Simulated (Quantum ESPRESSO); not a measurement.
# Magnetic state of CaSi3Ir from several starts, part 2 of 2

Wanted: the moments of CaSi3Ir and the energy of each order that was tried.

Quantum ESPRESSO 7.5; PBEsol; plane waves with GBRV 1.5 PBEsol potentials, no spin-orbit coupling.

So far: Set-up; Run 1 (ferro +).

### Step 3. Run 2 (antiferro q=(0,0,1/2) +−)

This order needs a doubled cell of 10 atoms. The wavevector q is in fractions of the reciprocal vectors of the crystal's primitive cell, as the cells of these inputs are built from it; moments change sign between cells as cos(2π q·R).

Input file pw.in:

```
&CONTROL
  calculation = 'scf'
  prefix = 'pwscf'
  outdir = './tmp'
  pseudo_dir = './pseudo'
  disk_io = 'nowf'
/
&SYSTEM
  ibrav = 0
  celldm(1) = 8
  nat = 10
  ntyp = 4
  ecutwfc = 40
  ecutrho = 280
  nbnd = 50
  occupations = 'smearing'
  smearing = 'fd'
  degauss = 0.00734986
  nspin = 2
  starting_magnetization(1) = 0
  starting_magnetization(2) = 0
  starting_magnetization(3) = 0.0667
  starting_magnetization(4) = -0.0667
/
&ELECTRONS
  conv_thr = 2d-08
  electron_maxstep = 150
  mixing_beta = 0.3
/
ATOMIC_SPECIES
Ca     40.0780 ca_pbesol_v1.uspp.F.UPF
Si     28.0850 si_pbesol_v1.uspp.F.UPF
Ir1   192.2170 ir_pbesol_v1.2.uspp.F.UPF
Ir2   192.2170 ir_pbesol_v1.2.uspp.F.UPF
CELL_PARAMETERS alat
  -0.4947547005156    0.4947547005156    1.1676812460340
   0.4947547005156   -0.4947547005156    1.1676812460340
   0.9895094010312    0.9895094010312   -2.3353624920680
ATOMIC_POSITIONS crystal
Ca      0.9999746500    0.9999746500    0.0000000000
Ca      0.9999746500    0.9999746500    0.5000000000
Si      0.4089519400    0.4089519400    0.0000000000
Si      0.4089519400    0.4089519400    0.5000000000
Si      0.2590425900    0.7590425900    0.2500000000
Si      0.2590425900    0.7590425900    0.7500000000
Si      0.7590425900    0.2590425900    0.2500000000
Si      0.7590425900    0.2590425900    0.7500000000
Ir1     0.6471182400    0.6471182400    0.0000000000
Ir2     0.6471182400    0.6471182400    0.5000000000
K_POINTS automatic
12 12 6 0 0 0
```

On the command line:

```bash
OMP_NUM_THREADS=1 mpirun -n 4 pw.x -nk 4 -in pw.in > pw.out
```

The program printed:

```text
[banner, memory and clock lines left out]
Program PWSCF v.7.5 starts

     Message from routine setup:
     using ibrav=0 with symmetry is DISCOURAGED, use correct ibrav instead

     bravais-lattice index     =            0
     lattice parameter (alat)  =       8.0000  a.u.
     unit-cell volume          =    1170.7499 (a.u.)^3
     number of atoms/cell      =           10
     number of atomic types    =            4
     number of electrons       =        74.00
     number of Kohn-Sham states=           50
     kinetic-energy cutoff     =      40.0000  Ry
     charge density cutoff     =     280.0000  Ry
     scf convergence threshold =      2.0E-08
     mixing beta               =       0.3000
     number of iterations used =            8  plain     mixing
     Exchange-correlation= SLA  PW   PSX  PSC
                           (   1   4  10   8   0   0   0)

     celldm(1)=   8.000000  celldm(2)=   0.000000  celldm(3)=   0.000000
     celldm(4)=   0.000000  celldm(5)=   0.000000  celldm(6)=   0.000000

     crystal axes: (cart. coord. in units of alat)
               a(1) = (  -0.494755   0.494755   1.167681 )
               a(2) = (   0.494755  -0.494755   1.167681 )
               a(3) = (   0.989509   0.989509  -2.335362 )

     reciprocal axes: (cart. coord. in units 2 pi/alat)
               b(1) = (  0.000000  1.010602  0.428199 )
               b(2) = (  1.010602  0.000000  0.428199 )
               b(3) = (  0.505301  0.505301  0.000000 )

     PseudoPot. # 1 for Ca read from file:
     ca_pbesol_v1.uspp.F.UPF
     Pseudo is Ultrasoft + core correction, Zval = 10.0

     PseudoPot. # 2 for Si read from file:
     si_pbesol_v1.uspp.F.UPF
     Pseudo is Ultrasoft + core correction, Zval =  4.0

     PseudoPot. # 3 for Ir read from file:
     ir_pbesol_v1.2.uspp.F.UPF
     Pseudo is Ultrasoft + core correction, Zval = 15.0

     PseudoPot. # 4 for Ir read from file:
     ir_pbesol_v1.2.uspp.F.UPF
     Pseudo is Ultrasoft + core correction, Zval = 15.0

     atomic species   valence    mass     pseudopotential
     Ca               10.00    40.07800     Ca( 1.00)
     Si                4.00    28.08500     Si( 1.00)
     Ir1              15.00   192.21700     Ir( 1.00)
     Ir2              15.00   192.21700     Ir( 1.00)

     Starting magnetic structure
     atomic species   magnetization
     Ca              0.000
     Si              0.000
     Ir1             0.067
     Ir2            -0.067

      4 Sym. Ops. (no inversion) found

   Cartesian axes

     site n.     atom                  positions (alat units)
         1        Ca     tau(   1) = (  -0.0000000  -0.0000000   2.3353033  )
         2        Ca     tau(   2) = (   0.4947547   0.4947547   1.1676220  )
         3        Si     tau(   3) = (  -0.0000000  -0.0000000   0.9550510  )
         4        Si     tau(   4) = (   0.4947547   0.4947547  -0.2126302  )
         5        Si     tau(   5) = (   0.4947547   0.0000000   0.6049583  )
         6        Si     tau(   6) = (   0.9895094   0.4947547  -0.5627229  )
         7        Si     tau(   7) = (   0.0000000   0.4947547   0.6049583  )
         8        Si     tau(   8) = (   0.4947547   0.9895094  -0.5627229  )
         9        Ir1    tau(   9) = (  -0.0000000  -0.0000000   1.5112557  )
        10        Ir2    tau(  10) = (   0.4947547   0.4947547   0.3435744  )

     number of k points=   154  Fermi-Dirac smearing, width (Ry)=  0.0073

     Number of k-points >= 100: set verbosity='high' to print them.

     Dense  grid:    92607 G-vectors     FFT dimensions: (  60,  60, 120)

     Smooth grid:    40063 G-vectors     FFT dimensions: (  45,  45,  90)

     Generating pointlists ...
     new r_m :   0.3016 (alat units)  2.4132 (a.u.) for type    1
     new r_m :   0.2294 (alat units)  1.8355 (a.u.) for type    2
     new r_m :   0.2294 (alat units)  1.8355 (a.u.) for type    3
     new r_m :   0.2294 (alat units)  1.8355 (a.u.) for type    4

     Initial potential from superposition of free atoms

     starting charge      72.9857, renormalised to      74.0000

     negative rho (up, down):  3.614E-01 3.614E-01
     Starting wfcs are   68 randomized atomic wfcs

     Self-consistent Calculation

     iteration #  1     ecut=    40.00 Ry     beta= 0.30
     Davidson diagonalization with overlap
     ethr =  1.00E-02,  avg # of iterations =  3.3

     negative rho (up, down):  3.269E-01 3.269E-01

     total energy              =    -569.79567904 Ry
     estimated scf accuracy    <       3.81059188 Ry

     total magnetization       =     0.00 Bohr mag/cell
     absolute magnetization    =     0.70 Bohr mag/cell

     iteration #  2     ecut=    40.00 Ry     beta= 0.30
     Davidson diagonalization with overlap
     ethr =  5.15E-03,  avg # of iterations =  2.0

     negative rho (up, down):  3.288E-01 3.288E-01

     total energy              =    -570.74781359 Ry
     estimated scf accuracy    <       1.45996974 Ry

     total magnetization       =     0.00 Bohr mag/cell
     absolute magnetization    =     0.33 Bohr mag/cell

     [... further iterations left out ...]

     iteration # 12     ecut=    40.00 Ry     beta= 0.30
     Davidson diagonalization with overlap
     ethr =  4.19E-10,  avg # of iterations =  4.0

     negative rho (up, down):  3.128E-01 3.128E-01

     total energy              =    -570.87666088 Ry
     estimated scf accuracy    <       0.00000010 Ry

     total magnetization       =    -0.00 Bohr mag/cell
     absolute magnetization    =     0.00 Bohr mag/cell

     iteration # 13     ecut=    40.00 Ry     beta= 0.30
     Davidson diagonalization with overlap
     ethr =  1.31E-10,  avg # of iterations =  2.4

     negative rho (up, down):  3.128E-01 3.128E-01

     Magnetic moment per site  (integrated on atomic sphere of radius R)
     atom   1 (R=0.302)  charge=  8.5354  magn= -0.0000
     atom   2 (R=0.302)  charge=  8.5354  magn=  0.0000
     atom   3 (R=0.229)  charge=  1.8073  magn= -0.0000
     atom   4 (R=0.229)  charge=  1.8073  magn=  0.0000
     atom   5 (R=0.229)  charge=  1.7949  magn=  0.0000
     atom   6 (R=0.229)  charge=  1.7949  magn=  0.0000
     atom   7 (R=0.229)  charge=  1.7949  magn=  0.0000
     atom   8 (R=0.229)  charge=  1.7949  magn=  0.0000
     atom   9 (R=0.229)  charge= 11.5867  magn=  0.0001
     atom  10 (R=0.229)  charge= 11.5867  magn= -0.0001

     End of self-consistent calculation

     Number of k-points >= 100: set verbosity='high' to print the bands.

     the Fermi energy is    11.3350 ev

!    total energy              =    -570.87666094 Ry
     estimated scf accuracy    <          9.2E-09 Ry
     smearing contrib. (-TS)   =      -0.00872055 Ry
     internal energy E=F+TS    =    -570.86794039 Ry

     The total energy is F=E-TS. E is the sum of the following terms:
     one-electron contribution =    -164.51698689 Ry
     hartree contribution      =     118.25622056 Ry
     xc contribution           =    -150.07832244 Ry
     ewald contribution        =    -374.52885162 Ry

     total magnetization       =    -0.00 Bohr mag/cell
     absolute magnetization    =     0.00 Bohr mag/cell

     convergence has been achieved in  13 iterations
```

Elapsed: 18 min, on 4 MPI ranks of Intel Xeon at 2.70GHz, shared host; peak memory 2.2 GiB.

Spin moment in the atom's sphere by atom:

```
atom  spin moment in the atom's sphere (μB)
 Ca1                                 0.0000
 Ca2                                 0.0000
 Si3                                 0.0000
 Si4                                 0.0000
 Si5                                 0.0000
 Si6                                 0.0000
 Si7                                 0.0000
 Si8                                 0.0000
 Ir9                                 0.0001
Ir10                                -0.0001
```

Numbers from this step:

| Item | Value |
| --- | --- |
| smearing term TS | 0.1186 eV |
| magnetization | 0 μB |
| absolute magnetization | 0 μB |
| final state | non-magnetic |

### Step 4. The states side by side

An order is kept where moments of 0.15 μB or more survive with the typed signs; meshes match where a doubled cell samples the same k points as the first cell.

Orders:

```
                   start   final state  typed order kept  energy over the lowest (meV a seeded atom)  largest site moment (μB)  net moment (μB a cell of the first run)  mesh matched  CPU time (s)
                 ferro +  non-magnetic                no                                           0                         0                                        0           yes          1117
antiferro q=(0,0,1/2) +-  non-magnetic                no                                           0                         0                                        0           yes          4371
```

### Step 5. What came out

```json
{"lowest state found": "non-magnetic (from ferro + and antiferro q=(0,0,1/2) +-)", "largest site moment": "0 μB"}
```

What this shows: The lowest state carries no moment, and no start kept one. This is the lowest of 2 collinear or spinless starts, no proof of the ground state. Energies are free energies at an electronic temperature of 1160 K, which lowers moments and differences where the moments are itinerant.

[Logs and program files are shortened in this print: banners, set-up blocks, solver, clock and traceback lines can be left out without a mark of their own.]

[Logs are printed without paths, hosts, clocks, repeated set-up lines and the standing remarks that a program may print on its own settings, such as how far it seeks lower states.]

[Hosts, paths, dates, database ids (printed as entryN), source tags and the programs' standing remarks are cut or masked in the printed files.]

[Where a cell is said to come from a database of computed structures, the database is the Materials Project.]
